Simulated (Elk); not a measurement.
# Magnetic state of NaTiS2 from several starts, part 2 of 2

Wanted: the moments of NaTiS2 and the energy of each order that was tried.

Elk 11.2.3 (patched build); PBE with U = 3.90 eV, J = 0.90 eV on Ti d; all-electron APW+lo, Dirac cores, scalar-relativistic bands.

So far. Step 2 (Run 1 (ferro +)): After 60 cycles the largest moment stands at 0.749 μB.

## (3) Order 2, typed as antiferro q=(0,0,1/2) +-

An opposed order shows whether the pairs that it reverses prefer unlike signs.

This order needs a doubled cell of 8 atoms. Its mesh is chosen so that both cells sample the same points.

elk.in reads:

```
tasks
  0

xctype
  20

rgkmax
  7.0

nempty
  12

swidth
  0.002

reducebf
  0.6

epsengy
  1e-05

maxscl
  100

lmaxi
  3

spinpol
  .true.

sppath
  './'

avec
  3.27772996316 1.89239827655 12.96352121493
  -3.27772996316 1.89239827655 12.96352121493
  0.00000000000 -7.56959310618 25.92704242987

atoms
  3
  'Na.in'
  2
  0.5000000000 0.5000000000 0.2500000000   0.000000 0.000000 0.000000
  0.5000000000 0.5000000000 0.7500000000   0.000000 0.000000 0.000000
  'Ti.in'
  2
  0.0000000000 0.0000000000 0.0000000000   0.000000 0.000000 -0.100000
  0.0000000000 0.0000000000 0.5000000000   0.000000 0.000000 0.100000
  'S.in'
  4
  0.2740000000 0.2740000000 0.1370000000   0.000000 0.000000 0.000000
  0.2740000000 0.2740000000 0.6370000000   0.000000 0.000000 0.000000
  0.7260000000 0.7260000000 0.3630000000   0.000000 0.000000 0.000000
  0.7260000000 0.7260000000 0.8630000000   0.000000 0.000000 0.000000

ngridk
  6 6 3

dft+u
  1 1
  2 2 0.143322 0.033074
```

Command:

```sh
$ OMP_NUM_THREADS=4 elk
```

Numbers of over 12 decimals in the logs are rounded to 6 here.

The log of the run:

```text
Warning(gndstate): core states of species 3 leak from the muffin-tin :   0.1440271239E-03
Warning(gndstate): forces or DFT+U at lmaxo under 8 : 6
  [figures from our tests cut]: type lmaxo 8 and lmaxapw 10

--- INFO.OUT ---
┌─────────────────────────┐
│ Elk code version 11.2.3 │
└─────────────────────────┘

All units are atomic (Hartree, Bohr, etc.)

┌─────────────────────────────────────────────────┐
│ Ground-state run starting from atomic densities │
└─────────────────────────────────────────────────┘

Lattice vectors :
   3.277729963       1.892398277       12.96352121
  -3.277729963       1.892398277       12.96352121
   0.000000000      -7.569593106       25.92704243

Species : 1 (Na)
 parameters loaded from : Na.in
 name : sodium
 nuclear charge    :   -11.00000000
 electronic charge :    11.00000000
 atomic mass :    41907.78703
 muffin-tin radius :    2.200000000
 number of radial points in muffin-tin :    793
 inner part over the whole radius :   0.9883648912E-02
 number on inner part of muffin-tin    :    551
 approximate nuclear radius :   0.5574345702E-04
 number of mesh points to nuclear radius :    238
 atomic positions (lattice), magnetic fields (Cartesian) :
  1 :   0.00000000  0.00000000  0.00000000    0.00000000  0.00000000  0.00000000
  2 :   0.00000000  0.00000000  0.50000000    0.00000000  0.00000000  0.00000000

Species : 2 (Ti)
 parameters loaded from : Ti.in
 name : titanium
 nuclear charge    :   -22.00000000
 electronic charge :    22.00000000
 atomic mass :    87256.20317
 muffin-tin radius :    2.286652169
 number of radial points in muffin-tin :    993
 inner part over the whole radius :   0.9972933542E-02
 number on inner part of muffin-tin    :    698
 approximate nuclear radius :   0.6805665174E-04
 number of mesh points to nuclear radius :    326
 atomic positions (lattice), magnetic fields (Cartesian) :
  1 :   0.50000000  0.50000000 -0.25000000    0.00000000  0.00000000 -0.10000000
  2 :   0.50000000  0.50000000  0.25000000    0.00000000  0.00000000  0.10000000

Species : 3 (S)
 parameters loaded from : S.in
 name : sulphur
 nuclear charge    :   -16.00000000
 electronic charge :    16.00000000
 atomic mass :    58450.91931
 muffin-tin radius :    2.096097821
 number of radial points in muffin-tin :    793
 inner part over the whole radius :   0.9844633046E-02
 number on inner part of muffin-tin    :    553
 approximate nuclear radius :   0.6195814986E-04
 number of mesh points to nuclear radius :    251
 atomic positions (lattice), magnetic fields (Cartesian) :
  1 :  -0.22600000 -0.22600000 -0.11300000    0.00000000  0.00000000  0.00000000
  2 :  -0.22600000 -0.22600000  0.38700000    0.00000000  0.00000000  0.00000000
  3 :   0.22600000  0.22600000  0.11300000    0.00000000  0.00000000  0.00000000
  4 :   0.22600000  0.22600000 -0.38700000    0.00000000  0.00000000  0.00000000

Total number of atoms per unit cell :    8
Total muffin-tin volume :    343.6763041
 ratio of muffin-tin to unit cell volume :   0.3561718937

Spin treatment :
 spin-polarised
 global magnetic field (Cartesian) :    0.000000000       0.000000000       0.000000000
 collinear magnetisation in z-direction

Number of Bravais lattice symmetries :    4
Number of crystal symmetries         :    8
Crystal has inversion symmetry
Real symmetric eigensolver will be used

k-point grid :      6     6     3
k-point offset :    0.000000000       0.000000000       0.000000000
k-point set is reduced with full crystal symmetry group
Total number of k-points :       34

Muffin-tin radius times maximum |G+k| :    7.000000000
 using average radius
Maximum |G+k| for APW functions       :    3.226234704
Maximum (1/2)|G+k|²                   :    5.204295183
Maximum |G| for potential and density :    12.00000000
Constant for pseudocharge density :    7
 order of it for each species :   14  14  14
 order of it for pair densities of each species (exact exchange by exxq0 0: 14) :   10  11   9
Radial integration step length :    1

G-vector grid sizes :     54    54   105
Number of G-vectors :    28195

Maximum angular momentum used for
 APW functions            :    8
 outer part of muffin-tin :    6
 inner part of muffin-tin :    3

Number of empty states         :     96
Total number of valence states :    260
Total number of core states    :     64

Third-order local-orbitals added for an l without core states : T
Total number of local-orbitals :     78

Exchange-correlation functional :     20     0     0
 Perdew-Burke-Ernzerhof, Phys. Rev. Lett. 77, 3865 (1996)
 gradient requirement :    1
 generalised gradient approximation (GGA)

DFT+U calculation
 fully localised limit (FLL)
 see Phys. Rev. B 52, R5467 (1995)
 species : 2 (Ti), l = 2, U =   0.14332200, J =   0.03307400

Smearing type :    3
 Fermi-Dirac
Smearing width :   0.2000000000E-02
Effective electronic temperature (K) :    631.5500496

Mixing type :    3
 Broyden mixing, J. Phys. A: Math. Gen. 17, L317 (1984)

Kohn-Sham potential initialised from atomic data

┌──────────────────────────────┐
│ Self-consistent loop started │
└──────────────────────────────┘

┌─────────────────┐
│ Loop number : 1 │
└─────────────────┘

Energies :
 Fermi                       :     0.122753
 sum of occupied eigenvalues :     -2070.6705925944
 electron kinetic            :      3653.6739865565
 core electron kinetic       :      3363.2554680887
 Coulomb                     :     -7068.7945886535
 Coulomb potential           :     -5427.7752011315
 nuclear-nuclear             :     -534.03812214727
 electron-nuclear            :     -7656.8222019308
 Hartree                     :      1122.0657354246
 Madelung                    :     -4354.9069880877
 xc potential                :     -296.51993107699
 xc effective B-field        :    -0.21975144174934E-01
 external B-field            :      0.000000
 exchange                    :     -211.02244604906
 correlation                 :     -5.277013
 DFT+U                       :     0.42978494005887E-01
 electron entropic           :    -0.19989397255957E-02
 total energy                :     -3631.3790815111
 (external B-field energy excluded from total)

Density of states at Fermi energy :    150.1887381
 (states/Hartree/unit cell)

Estimated indirect band gap :   0.7448592231E-03
 from k-point 16 to k-point 31
Estimated direct band gap   :   0.6014280287E-02
 at k-point 2

Charges :
 core                        :    64.00000000
 valence                     :    66.00000000
 interstitial                :    11.45241713
 muffin-tins (core leakage)
  species : 1 (Na)
   atom 1                    :    9.988529856     ( -0.9715865712E-07)
   atom 2                    :    9.988529856     ( -0.9715865712E-07)
  species : 2 (Ti)
   atom 1                    :    20.20179514     ( -0.2160516246E-06)
   atom 2                    :    20.20179514     ( -0.2160516246E-06)
  species : 3 (S)
   atom 1                    :    14.54173322     (  0.1415154819E-03)
   atom 2                    :    14.54173322     (  0.1415154819E-03)
   atom 3                    :    14.54173322     (  0.1415154819E-03)
   atom 4                    :    14.54173322     (  0.1415154819E-03)
 total in muffin-tins        :    118.5475829
 total calculated charge     :    129.9965339
 total charge                :    130.0000000
 error                       :   0.3466091254E-02

Moments :
 interstitial                :   0.7354240691E-16
 muffin-tins
  species : 1 (Na)
   atom 1                    :  -0.4559802786E-23
   atom 2                    :   0.4559802786E-23
  species : 2 (Ti)
   atom 1                    :   0.6718569745
   atom 2                    :  -0.6718569745
  species : 3 (S)
   atom 1                    :  -0.1228681172E-01
   atom 2                    :   0.1228681172E-01
   atom 3                    :   0.1228681172E-01
   atom 4                    :  -0.1228681172E-01
 total in muffin-tins        :   0.1092875790E-15
 total moment                :   0.1828299859E-15

[... earlier loops left out ...]

┌──────────────────┐
│ Loop number : 58 │
└──────────────────┘

Energies :
 Fermi                       :     0.238483
 sum of occupied eigenvalues :     -2056.3138465211
 electron kinetic            :      3654.4824178714
 core electron kinetic       :      3362.0637020258
 Coulomb                     :     -7067.8371125202
 Coulomb potential           :     -5431.1500130669
 nuclear-nuclear             :     -534.03812214727
 electron-nuclear            :     -7651.4379380759
 Hartree                     :      1117.6389477029
 Madelung                    :     -4352.2621059868
 xc potential                :     -279.59695792498
 xc effective B-field        :    -0.49293333176075E-01
 external B-field            :      0.000000
 exchange                    :     -210.91986270368
 correlation                 :     -5.271168
 DFT+U                       :     0.76584094903774E-01
 electron entropic           :    -0.24159472494854E-04
 total energy                :     -3629.4691658706
 (external B-field energy excluded from total)

Density of states at Fermi energy :   0.8961562683
 (states/Hartree/unit cell)

Estimated indirect band gap :   0.2014880328E-01
 from k-point 26 to k-point 7
Estimated direct band gap   :   0.3061893499E-01
 at k-point 7

Charges :
 core                        :    64.00000000
 valence                     :    66.00000000
 interstitial                :    11.82534285
 muffin-tins (core leakage)
  species : 1 (Na)
   atom 1                    :    10.03356155     ( -0.9715865534E-07)
   atom 2                    :    10.03356155     ( -0.9715865534E-07)
  species : 2 (Ti)
   atom 1                    :    20.26615012     ( -0.2161091519E-06)
   atom 2                    :    20.26615012     ( -0.2161091519E-06)
  species : 3 (S)
   atom 1                    :    14.39380846     (  0.1440271239E-03)
   atom 2                    :    14.39380846     (  0.1440271239E-03)
   atom 3                    :    14.39380846     (  0.1440271239E-03)
   atom 4                    :    14.39380846     (  0.1440271239E-03)
 total in muffin-tins        :    118.1746572
 total calculated charge     :    129.9965699
 total charge                :    130.0000000
 error                       :   0.3430113707E-02

Moments :
 interstitial                :   0.6031040200E-17
 muffin-tins
  species : 1 (Na)
   atom 1                    :   0.2140490810E-22
   atom 2                    :  -0.2140490810E-22
  species : 2 (Ti)
   atom 1                    :  -0.6867588997
   atom 2                    :   0.6867588997
  species : 3 (S)
   atom 1                    :   0.1710762807E-02
   atom 2                    :  -0.1710762807E-02
   atom 3                    :  -0.1710762807E-02
   atom 4                    :   0.1710762807E-02
 total in muffin-tins        :  -0.1110223025E-15
 total moment                :  -0.1049912623E-15

┌──────────────────────────────┐
│ Self-consistent loop stopped │
└──────────────────────────────┘

Warning : core states of species 3 leak from the muffin-tin :   0.1440271239E-03

Warning : forces or DFT+U at lmaxo under 8 : 6

Wrote STATE.OUT
```

Run time: 37 min. Hardware: 4 threads of Arm Neoverse V1, shared host; peak memory 0.66 GiB.

Spin moment in the muffin-tin sphere by atom:

```csv
atom,spin moment in the muffin-tin sphere (μB)
Na1,0.000
Na2,0.000
Ti3,-0.687
Ti4,0.687
S5,0.002
S6,-0.002
S7,-0.002
S8,0.002
```

This step gave:

| Item | Value |
| --- | --- |
| density of states at the Fermi level | 0.03293 states/eV/cell |
| moment between the spheres | 0 μB |
| magnetization | 0 μB |
| final state | antiferromagnetic |

The seeded moments ended reversed as a whole, which leaves the pattern as it was.

It lies 1.99 meV a seeded atom over the first start, and its largest moment is 0.687 μB against 0.749 μB.

## (4) Run 3 (no spin polarisation)

This run holds no moments, which gives a state to set the others against.

elk.in reads:

```
tasks
  0

xctype
  20

rgkmax
  7.0

nempty
  12

swidth
  0.002

epsengy
  1e-05

maxscl
  100

lmaxi
  3

sppath
  './'

avec
  3.27772996316 1.89239827655 12.96352121493
  -3.27772996316 1.89239827655 12.96352121493
  0.00000000000 -3.78479655309 12.96352121493

atoms
  3
  'Na.in'
  1
  0.5000000000 0.5000000000 0.5000000000   0.000000 0.000000 0.000000
  'Ti.in'
  1
  0.0000000000 0.0000000000 0.0000000000   0.000000 0.000000 0.000000
  'S.in'
  2
  0.2740000000 0.2740000000 0.2740000000   0.000000 0.000000 0.000000
  0.7260000000 0.7260000000 0.7260000000   0.000000 0.000000 0.000000

ngridk
  6 6 6

dft+u
  1 1
  2 2 0.143322 0.033074
```

Command:

```sh
$ OMP_NUM_THREADS=4 elk
```

The log of the run:

```text
Warning(gndstate): core states of species 3 leak from the muffin-tin :   0.1435440121E-03
Warning(gndstate): forces or DFT+U at lmaxo under 8 : 6
  [figures from our tests cut]: type lmaxo 8 and lmaxapw 10

--- INFO.OUT ---
┌─────────────────────────┐
│ Elk code version 11.2.3 │
└─────────────────────────┘

All units are atomic (Hartree, Bohr, etc.)

┌─────────────────────────────────────────────────┐
│ Ground-state run starting from atomic densities │
└─────────────────────────────────────────────────┘

Lattice vectors :
[...]
species : 3 (S)
   atom 1                    :    14.38031124     (  0.1435440121E-03)
   atom 2                    :    14.38031124     (  0.1435440121E-03)
 total in muffin-tins        :    59.03070785
 total calculated charge     :    64.99837265
 total charge                :    65.00000000
 error                       :   0.1627349788E-02

┌──────────────────────────────┐
│ Self-consistent loop stopped │
└──────────────────────────────┘

Warning : core states of species 3 leak from the muffin-tin :   0.1435440121E-03

Warning : forces or DFT+U at lmaxo under 8 : 6

Wrote STATE.OUT

[key lines of the parts left out:]
total energy                :     -1814.7299430245
```

Wall time 45 s (4 threads); peak memory 0.27 GiB; 2.7 min of CPU time.

Numbers from this step:

```yaml
density_of_states_at_the_fermi_level: 2.270 states/eV/cell
final_state: non-magnetic (no spin polarisation)
```

It lies 128 meV a seeded atom over the first start.

## (5) The states side by side

These are free energies at a smearing of 0.0544 eV, so its entropy term is in the differences. They are divided by the number of seeded atoms, so that cells of unlike size compare. Wavevectors q in the names are fractions of the reciprocal vectors of the first run's cell.

Orders:

| start | final state | typed order kept | energy over the lowest (meV a seeded atom) | largest sphere moment (μB) | net moment (μB a primitive cell) | DOS at the Fermi level (states/eV a primitive cell) | mesh matched | CPU time (s) |
| --- | --- | --- | --- | --- | --- | --- | --- | --- |
| ferro + | ferromagnetic | yes | 0 | 0.7493 | 0.9955 | 0.08925 | yes | 1531 |
| antiferro q=(0,0,1/2) +- | antiferromagnetic | yes | 1.991 | 0.6868 | 0 | 0.01647 | yes | 8079 |
| no spin polarisation | non-magnetic | - | 128.2 | 0 | 0 | 2.27 | yes | 160.1 |

## (6) Outcome

```json
{
  "lowest state found": "ferromagnetic (typed ferro +)",
  "largest site moment": "0.749 μB",
  "next state": "antiferromagnetic, 1.99 meV a seeded atom higher",
  "run without spin seeds, over the lowest": "128 meV a seeded atom"
}
```

The lowest state found is ferromagnetic, reached from the start ferro +, with moments up to 0.749 μB. The two lowest states lie so close that the mesh, the functional or spin–orbit coupling could swap them. Under a U a spinless open shell is left with part-filled orbitals, which the U penalises, so its energy is no clean measure of what the moments gain. This is the lowest of 3 finished starts, no proof of the ground state. With a GGA and lmaxo under 10 this build's totals carry angular errors that reach some ten meV an atom in oxides, so smaller differences are in doubt. Under a U a part-filled d shell can order its orbitals; no such lower state was searched for, and the cell's symmetry can forbid it.

[Logs and program files are shortened in this print: banners, set-up blocks, solver, clock and traceback lines can be left out without a mark of their own.]

[Logs are printed without paths, hosts, clocks, repeated set-up lines and the standing remarks that a program may print on its own settings, such as how far it seeks lower states.]

[Hosts, paths, dates, database ids (printed as entryN), source tags and the programs' standing remarks are cut or masked in the printed files.]

[Where a cell is said to come from a database of computed structures, the database is the Materials Project.]
